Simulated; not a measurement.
## Charge state +2 of Si_Mg in MgH2 (Pbcn)

Aim: the structure, spin and electronic states of Si_Mg in MgH2 (Pbcn) with charge +2. The model is a cell of 96 host atoms with 1 Mg taken out and 1 Si put in.

Main program and level: unnamed code; plane-wave PAW DFT, PBEsol; relaxation and single points of a defect supercell at fixed charge in a uniform background.

## Step 1: The structure

The cell holds 96 atoms: 31 Mg, 64 H and 1 Si. Its edges and angles: a = 8.952 Å, b = 10.787 Å, c = 9.789 Å, α = 90.0°, β = 90.0°, γ = 90.0°. It derives from MgH2 (space group Pbcn). Nearest the centre at fractional (0.500, 0.665, 0.375): Si76 at 0.00 Å, H33 at 1.90 Å, H84 at 1.90 Å, H35 at 1.94 Å, H94 at 1.94 Å, H31 at 1.99 Å, H78 at 1.99 Å, Mg86 at 3.06 Å. The cell carries charge +2.

Known beforehand: the electronic dielectric constant, (4.23, 4.33, 4.34), and the static one, (11.82, 11.40, 11.83), from a response run on this crystal (DFPT, PBEsol) at that run's own cell.

The cell's shortest repeat is 9.0 Å.

## Step 2: Relaxing the atoms, PBEsol

Random displacements of about 0.05 Å break the site symmetry at the start, so that the relaxation can reach a distorted minimum if there is one. Forces are taken at one point at (¼, ¼, ¼). The cell holds 2 electrons fewer than the neutral one, with a uniform background that keeps it neutral on the whole.

Contents of qp2.relax/input.yaml:

```yaml
crystal:
  lattice:
    - [8.95206302, 0.0, 0.0]
    - [0.0, 10.78733776, 0.0]
    - [0.0, 0.0, 9.78929049]
  atoms:
    - { symbol: Mg, position: [0.25, 0.41523406, 0.375] }
    - { symbol: Mg, position: [0.0, 0.33476594, 0.125] }
[... 2 atom lines left out ...]
    - { symbol: H, position: [0.36499793, 0.4469636, 0.21055013] }
[... 1 atom line left out ...]
    - { symbol: H, position: [0.38500207, 0.3030364, 0.46055013] }
[... 1 atom line left out ...]
    - { symbol: H, position: [0.36499793, 0.0530364, 0.46055013] }
[... 7 atom lines left out ...]
    - { symbol: H, position: [0.36499793, 0.4469636, 0.71055013] }
[... 2 atom lines left out ...]
    - { symbol: H, position: [0.13500207, 0.4469636, 0.53944987] }
[... 4 atom lines left out ...]
    - { symbol: Mg, position: [0.25, 0.91523406, 0.375] }
[... 1 atom line left out ...]
    - { symbol: Mg, position: [0.25, 0.58476594, 0.125] }
    - { symbol: Mg, position: [0.0, 0.66523406, 0.375] }
    - { symbol: H, position: [0.36499793, 0.9469636, 0.21055013] }
    - { symbol: H, position: [0.11499793, 0.8030364, 0.28944987] }
    - { symbol: H, position: [0.38500207, 0.8030364, 0.46055013] }
[... 1 atom line left out ...]
    - { symbol: H, position: [0.36499793, 0.5530364, 0.46055013] }
[... 1 atom line left out ...]
    - { symbol: H, position: [0.38500207, 0.6969636, 0.21055013] }
    - { symbol: H, position: [0.13500207, 0.5530364, 0.28944987] }
[... 2 atom lines left out ...]
    - { symbol: Mg, position: [0.25, 0.58476594, 0.625] }
[... 1 atom line left out ...]
    - { symbol: H, position: [0.36499793, 0.9469636, 0.71055013] }
[... 1 atom line left out ...]
    - { symbol: H, position: [0.38500207, 0.8030364, 0.96055013] }
[... 1 atom line left out ...]
    - { symbol: H, position: [0.36499793, 0.5530364, 0.96055013] }
    - { symbol: H, position: [0.11499793, 0.6969636, 0.53944987] }
    - { symbol: H, position: [0.38500207, 0.6969636, 0.71055013] }
[... 1 atom line left out ...]
    - { symbol: Mg, position: [0.75, 0.41523406, 0.375] }
    - { symbol: Mg, position: [0.5, 0.33476594, 0.125] }
[... 2 atom lines left out ...]
    - { symbol: H, position: [0.86499793, 0.4469636, 0.21055013] }
    - { symbol: H, position: [0.61499793, 0.3030364, 0.28944987] }
[... 1 atom line left out ...]
    - { symbol: H, position: [0.63500207, 0.4469636, 0.03944987] }
[... 3 atom lines left out ...]
    - { symbol: H, position: [0.63500207, 0.0530364, 0.28944987] }
[... 1 atom line left out ...]
    - { symbol: Mg, position: [0.5, 0.33476594, 0.625] }
[... 5 atom lines left out ...]
    - { symbol: H, position: [0.63500207, 0.4469636, 0.53944987] }
[... 4 atom lines left out ...]
    - { symbol: Mg, position: [0.75, 0.91523406, 0.375] }
    - { symbol: Mg, position: [0.5, 0.83476594, 0.125] }
    - { symbol: Mg, position: [0.75, 0.58476594, 0.125] }
    - { symbol: Si, position: [0.5, 0.66523406, 0.375] }
[... 1 atom line left out ...]
    - { symbol: H, position: [0.61499793, 0.8030364, 0.28944987] }
    - { symbol: H, position: [0.88500207, 0.8030364, 0.46055013] }
[... 1 atom line left out ...]
    - { symbol: H, position: [0.86499793, 0.5530364, 0.46055013] }
    - { symbol: H, position: [0.61499793, 0.6969636, 0.03944987] }
    - { symbol: H, position: [0.88500207, 0.6969636, 0.21055013] }
    - { symbol: H, position: [0.63500207, 0.5530364, 0.28944987] }
[... 1 atom line left out ...]
    - { symbol: Mg, position: [0.5, 0.83476594, 0.625] }
    - { symbol: Mg, position: [0.75, 0.58476594, 0.625] }
[... 2 atom lines left out ...]
    - { symbol: H, position: [0.61499793, 0.8030364, 0.78944987] }
[... 1 atom line left out ...]
    - { symbol: H, position: [0.63500207, 0.9469636, 0.53944987] }
[... 1 atom line left out ...]
    - { symbol: H, position: [0.61499793, 0.6969636, 0.53944987] }
[... 1 atom line left out ...]
    - { symbol: H, position: [0.63500207, 0.5530364, 0.78944987] }
  host:
    repeats: [2, 2, 2]
    atoms:
      - { symbol: Mg, position: [0.5, 0.83046813, 0.75] }
      - { symbol: Mg, position: [0.0, 0.66953187, 0.25] }
      # ... 10 more atoms of the perfect host
total_charge: 2
basis:
  ecutwfc: 420
  xc_grid: 2
hamiltonian:
  xc: pbesol
kpoints:
  mp_grid: { grid: [1, 1, 1], shift: [0.25, 0.25, 0.25] }
scf:
  occupations: { method: fixed }
  max_iter: 60
output:
  forces: true
  charged_corrections:
    epsilon: [4.23, 4.33, 4.34]
    static_epsilon: [11.82, 11.4, 11.83]
    defect_position: [0.5, 0.665234, 0.375]
relax:
  f_tol: 0.02
  max_steps: 80
  random_displacement: { amplitude: 0.05, seed: 611 }
checkpoint:
  write: "../qp2.relax.run"
  compress: false
  write_wavefunctions: true
  write_every: 100000
```

Started as:

```
$ dft run input.yaml --threads 4 --pin off --max-ram 7536MiB --backend cpu --events-out ev --progress --plain --runs-dir out
```

Numbers of over 12 decimals in the logs are rounded to 6 here.

Log:

```text
[... repeated set-up lines and file paths are left out, and long positions are rounded to six places ...]
Engine: dft, aarch64-unknown-linux-gnu
Pseudopotentials: kind: paw
Pseudopotential: Mg, paw, valence charge 10, recommended cutoff 420 eV (normal), Mg.paw
Pseudopotential: H, paw, valence charge 1, recommended cutoff 420 eV (normal), H.paw
Pseudopotential: Si, paw, valence charge 4, recommended cutoff 420 eV (normal), Si.paw
Functional definition: PBEsol
  exchange = pbesol_x
  correlation = pbesol_c
Crystal: 96 atoms, lattice volume = 945.341 Å³
Basis set: ecut = 420 eV, 18469 PW (Γ), exchange–correlation on 120×150×144 points (8 copies of the dense FFT grid, shifted against one another)
Bands: 284, of which v1, the nominal top of the filled ones, is band 188 counted from 1 (187 counted from 0)
Symmetry: 1 space group operations
k-points: 1
Non-local potential: Mg, projectors of the file, l = 0: 3, l = 1: 2, l = 2: 1
Non-local potential: H, projectors of the file, l = 0: 2, l = 1: 1
Non-local potential: Si, projectors of the file, l = 0: 2, l = 1: 2, l = 2: 2
PAW form: soft (Blöchl's): semilocal exchange-correlation on the pseudo side does not see the compensation charge
PAW frozen core: Mg, regenerated for the run's functional, and the local potential with it (the file was generated under x = pbe(κ = 0.804, μ = 0.219515), c = pbe(β = 0.066725))
PAW frozen core: Si, regenerated for the run's functional, and the local potential with it (the file was generated under x = pbe(κ = 0.804, μ = 0.219515), c = pbe(β = 0.066725))
PAW one-centre angular grid: Mg, 110 points (default); XC on 64 Gauss nodes
PAW one-centre angular grid: H, 110 points (default); XC on 64 Gauss nodes
PAW one-centre angular grid: Si, 110 points (default); XC on 64 Gauss nodes
Initial density: superposition of atomic densities (neutral atoms scaled as one to the charged cell's electrons: chi_scale 0, normalization atom), corrected by the library's trained network
Initial wavefunctions: pseudopotential atomic-orbital guess
Functional: x = pbesol(κ = 0.804, μ = 0.123457), c = pbesol(β = 0.046)
SCF iter   1: F=—  HF=-60919.050703 eV  |F-HF|=—  |Δ(HF+E_count)|=         —  Δρ=1.48e-2  dr2=3.92e0  ethr=1.77e-3  ⟨swp⟩=5.0  Hψ=788  notcnv=0  defer=93
preconditioner: auto → Resta (q_TF=auto, 2.340 Å⁻¹)  ε∞=2.6  [insulator: Δε(μ)=1.798 eV  Ē_g=10.654 eV  n_scr=208 (ndim 8)  ℏωp=13.7 eV  f_vac=0.000  ε∞_Penn≈2.6]
SCF iter   2: F=—  HF=-60917.842767 eV  |F-HF|=—  |Δ(HF+E_count)|=    1.21e0  Δρ=7.05e-3  dr2=5.99e-1  ethr=1.04e-3  ⟨swp⟩=3.0  Hψ=297  notcnv=0  defer=94
SCF iter   3: F=—  HF=-60917.609263 eV  |F-HF|=—  |Δ(HF+E_count)|=   2.34e-1  Δρ=1.58e-3  dr2=2.85e-2  ethr=1.59e-4  ⟨swp⟩=3.0  Hψ=360  notcnv=0  defer=94
SCF iter   4: F=—  HF=-60917.601957 eV  |F-HF|=—  |Δ(HF+E_count)|=   7.31e-3  Δρ=3.31e-4  dr2=9.83e-4  ethr=7.57e-6  ⟨swp⟩=3.0  Hψ=260  notcnv=0  defer=94
SCF iter   5: F=—  HF=-60917.601910 eV  |F-HF|=—  |Δ(HF+E_count)|=   4.72e-5  Δρ=7.60e-5  dr2=4.44e-5  ethr=2.61e-7  ⟨swp⟩=2.0  Hψ=256  notcnv=0  defer=94
SCF iter   6: F=-60917.601922 eV  HF=-60917.601922 eV  |F-HF|=3.49e-7  |Δ(HF+E_count)|=   1.21e-5  Δρ=1.24e-5  dr2=1.40e-6  ethr=2.66e-9  ⟨swp⟩=4.0  Hψ=728  notcnv=0
SCF 1 converged in 6 iterations: F = -60917.601922 eV  dr2 = 1.40e-6
  greatest PAW one-centre occupation: 1.000 electrons in one spin orbital (limit 2), on the Mg atom at site 38 (counted from 0), in its partial waves of l = 0
relax step   1: F+E_penalty+E_count = -60917.60192219 eV  Δ(F+E_penalty+E_count) = +0.000e0 eV  max|allowed force component| = 1.625e0 eV/Å  Δτ_max = 0.0000 Å  (6 SCF iters, dr2 threshold 1.00e-5 eV, accepted)
[... the SCF cycles and remarks between the steps are left out from here to the last step ...]
relax step   2: F+E_penalty+E_count = -60920.32500541 eV  Δ(F+E_penalty+E_count) = -2.723e0 eV  max|allowed force component| = 1.118e0 eV/Å  Δτ_max = 0.1985 Å  (5 SCF iters, dr2 threshold 1.00e-4 eV, accepted)
relax step   3: F+E_penalty+E_count = -60921.23399758 eV  Δ(F+E_penalty+E_count) = -9.090e-1 eV  max|allowed force component| = 2.863e-1 eV/Å  Δτ_max = 0.1950 Å  (5 SCF iters, dr2 threshold 7.82e-5 eV, accepted)
relax step   4: F+E_penalty+E_count = -60921.21041328 eV  Δ(F+E_penalty+E_count) = +2.358e-2 eV  max|allowed force component| = 3.344e-1 eV/Å  Δτ_max = 0.2000 Å  (5 SCF iters, dr2 threshold 5.37e-6 eV, rejected (line search))
relax step   5: F+E_penalty+E_count = -60921.36184166 eV  Δ(F+E_penalty+E_count) = -1.278e-1 eV  max|allowed force component| = 1.418e-1 eV/Å  Δτ_max = 0.1000 Å  (6 SCF iters, accepted)
relax step   6: F+E_penalty+E_count = -60921.38771426 eV  Δ(F+E_penalty+E_count) = -2.587e-2 eV  max|allowed force component| = 4.132e-2 eV/Å  Δτ_max = 0.0420 Å  (5 SCF iters, dr2 threshold 1.32e-6 eV, accepted)
SCF iter   1: F=—  HF=-60921.390956 eV  |F-HF|=—  |Δ(HF+E_count)|=         —  Δρ=7.24e-4  dr2=3.60e-3  ethr=1.03e-5  ⟨swp⟩=6.0  Hψ=442  notcnv=0  defer=94
SCF iter   2: F=—  HF=-60921.390341 eV  |F-HF|=—  |Δ(HF+E_count)|=   6.15e-4  Δρ=3.83e-4  dr2=1.02e-3  ethr=9.58e-7  ⟨swp⟩=2.0  Hψ=293  notcnv=0  defer=94
SCF iter   3: F=—  HF=-60921.390135 eV  |F-HF|=—  |Δ(HF+E_count)|=   2.06e-4  Δρ=1.99e-5  dr2=4.08e-6  ethr=2.72e-7  ⟨swp⟩=2.0  Hψ=256  notcnv=0  defer=92
SCF iter   4: F=—  HF=-60921.390089 eV  |F-HF|=—  |Δ(HF+E_count)|=   4.62e-5  Δρ=5.56e-6  dr2=3.23e-7  ethr=1.09e-9  ⟨swp⟩=2.0  Hψ=348  notcnv=0  defer=92
SCF iter   5: F=-60921.390089 eV  HF=-60921.390089 eV  |F-HF|=9.90e-10  |Δ(HF+E_count)|=   1.20e-7  Δρ=8.58e-7  dr2=8.20e-9  ethr=2.66e-11  ⟨swp⟩=4.0  Hψ=728  notcnv=0
SCF 7 converged in 5 iterations: F = -60921.390089 eV  dr2 = 8.20e-9
relax step   7: F+E_penalty+E_count = -60921.39008916 eV  Δ(F+E_penalty+E_count) = -2.375e-3 eV  max|allowed force component| = 8.759e-3 eV/Å  Δτ_max = 0.0194 Å  (5 SCF iters, accepted)
NSCF: frozen V_eff on 1 k-points
the band table was solved once a step of the walk had ended and its energy, with any forces and stress, was formed, with the checks that follow a solve (1330 applications of the Hamiltonian). They found nothing against the state; [...]
SCF converged after 5 iterations
Free energy (F): -60921.390089 eV
Harris-Foulkes:  -60921.390089 eV  (|F-HF|=9.90e-10)
Internal energy: -60921.390089 eV  (E = F + TS)
E sigma→0 (E₀):  -60921.390089 eV
Fermi energy:    2.102323 eV
--- Per-component energies (eV) ---
  E_band       = -11506.372561
  E_kinetic    = 3257.953035
  E_local      = -53255.652219  (includes V_loc(G=0)·N_el)
  E_nonlocal   = 3081.019621
  E_hartree    = 19103.022249
  E_xc         = -1504.914731
  E_vxc        = -1931.766151  (∫ρ·V_xc dr)
  E_paw        = -9242.845669  (= ΣΔE_a)
  E_vpaw       = -863.895074  (= ΣTr[D̂ρ^β])
  E_aug_tail   = -0.078691  (compensation charges beyond the density's cutoff)
  E_ewald      = -22361.749975
  E_core_change = 1.856291  (= ΣΔE_core)
  E_smearing   = -0.000000  (= −TS)
  E_closure    = 0.000000  (closes the sum)
  E_deformation_potential = 20.712695  (in the stress; not in F)
  Σ components = -60921.390089   (vs F -60921.390089, Δ=0.00e0)
--- Forces (eV/Å), atoms counted from 1 ---
  atom   1  Mg     0.00003227     0.00106678    -0.00227625
  atom   2  Mg    -0.00087660     0.00100429     0.00136009
  [... 28 atoms left out ...]
  atom  31  H     -0.00827126    -0.00830496    -0.00333964
  [... 1 atom left out ...]
  atom  33  H      0.00478978     0.00394243     0.00136562
  [... 1 atom left out ...]
  atom  35  H     -0.00500282     0.00504493    -0.00875924
  [... 32 atoms left out ...]
  atom  68  H      0.00120577     0.00121155     0.00237224
  [... 5 atoms left out ...]
  atom  74  Mg    -0.00236782     0.00217093    -0.00363306
  [... 1 atom left out ...]
  atom  76  Si     0.00011157    -0.00464453    -0.00064054
  [... 1 atom left out ...]
  atom  78  H      0.00469160    -0.00530823     0.00508957
  [... 5 atoms left out ...]
  atom  84  H     -0.00078322     0.00034416    -0.00220442
  [... 1 atom left out ...]
  atom  86  Mg     0.00268247     0.00194326     0.00374408
  [... 7 atoms left out ...]
  atom  94  H      0.00310777     0.00432172     0.00874818
  [... 2 atoms left out ...]
  max |Σ_I F_I| component: 1.44e-5 eV/Å
--- Charged-cell corrections in eV (Makov–Payne, q = +2.000 e, ε = [11.820, 11.400, 11.830]) ---
  F (periodic)     = -60921.390089  (uncorrected; the corrections below are reported, never added to it)
  E_corr1          = +0.705005  (monopole, q²α_M/2ε̄L, of the cell on which ε is isotropic)
  F Makov-Payne    = -60920.685084  (F + E_corr1; no measured alignment; for a localised charge, not one spread in a band: unchecked)
  no potential alignment in this run, which stands beside a crystal: run the host's input off dft write-host-input, and read the two finished runs by dft place-levels (neither reads a slab, a wire or a sheet, whose cell leaves a vacuum)
--- Band table (eV) ---
  k-point 0: bands = ["-71.4051", "-71.4048", "-71.2414", "-71.2383", [... 276 left out ...] "13.1734", "13.1944", "13.3038", "13.3610"]
--- Relaxed structure (7 steps of the walk, 6 accepted, 0 SCFs on fresh bases) ---
  F+E_penalty+E_count = -60921.39008916 eV   max|allowed force component| = 8.759e-3 eV/Å
  atoms:
    - { symbol: Mg, position: [0.249007, 0.404890, 0.368567] }
    - { symbol: Mg, position: [-0.006436, 0.334880, 0.123922] }
    [... 28 atoms left out ...]
    - { symbol: H, position: [0.399475, 0.794962, 0.445167] }
    [... 1 atom left out ...]
    - { symbol: H, position: [0.392985, 0.581964, 0.443514] }
    [... 1 atom left out ...]
    - { symbol: H, position: [0.397748, 0.691652, 0.238272] }
    [... 32 atoms left out ...]
    - { symbol: H, position: [0.629077, 0.451056, 0.537086] }
    [... 5 atoms left out ...]
    - { symbol: Mg, position: [0.498312, 0.843624, 0.116623] }
    [... 1 atom left out ...]
    - { symbol: Si, position: [0.500252, 0.683030, 0.375311] }
    [... 1 atom left out ...]
    - { symbol: H, position: [0.600730, 0.794958, 0.305382] }
    [... 5 atoms left out ...]
    - { symbol: H, position: [0.607814, 0.582054, 0.307160] }
    [... 1 atom left out ...]
    - { symbol: Mg, position: [0.501701, 0.843658, 0.633990] }
    [... 7 atoms left out ...]
    - { symbol: H, position: [0.602834, 0.692069, 0.512237] }
    [... 2 atoms left out ...]
```

Wall time 62 s (4 threads of Arm Neoverse V1, shared host); peak memory 1.7 GiB; 3.9 min of CPU time.

The steps of the relaxation:

```tsv
step	energy less that of the first step (eV)	largest force component (eV/Å)
1	0.0000	1.6250
2	-2.7231	1.1183
3	-3.6321	0.2863
4	-3.6085	0.3344
5	-3.7599	0.1418
6	-3.7858	0.0413
7	-3.7882	0.0088
```

Relaxation step 4 was tried and not accepted.

The atoms that moved most (Å, from the sites as typed, ahead of the random displacement, the mean shift of all atoms taken out):

```tsv
atom	dx	dy	dz	length
H33	0.250	0.316	-0.170	0.438
H84	-0.244	0.317	0.170	0.435
H35	0.113	-0.053	0.268	0.296
H94	-0.110	-0.048	-0.270	0.295
H31	0.129	-0.083	-0.154	0.217
H78	-0.129	-0.083	0.153	0.216
Si76	0.001	0.196	0.000	0.196
H47	0.106	-0.018	-0.132	0.171
```

The largest force component ends at 0.0088 eV/Å, within the tolerance of 0.02 eV/Å. The energy fell by 3.79 eV, counted from the randomly displaced start.

Neighbours of Si76 at the end:

```tsv
atom	distance (Å)
H33	1.599
H84	1.600
H94	1.628
H35	1.628
H78	1.654
H31	1.655
Mg74	3.068
Mg86	3.068
```

(Part 1 of 2 ends here.)

[Logs are printed without paths, hosts, clocks, repeated set-up lines and the standing remarks that a program may print on its own settings, such as how far it seeks lower states.]

[Hosts, paths, dates, database ids (printed as entryN), source tags and the programs' standing remarks are cut or masked in the printed files.]

[A defect's name tells the site on which it was built; relaxed atoms can leave that site.]

[For some hosts the program warned that the k-mesh of the response run may be too coarse for force constants and the static dielectric constant; such warnings are not shown here.]
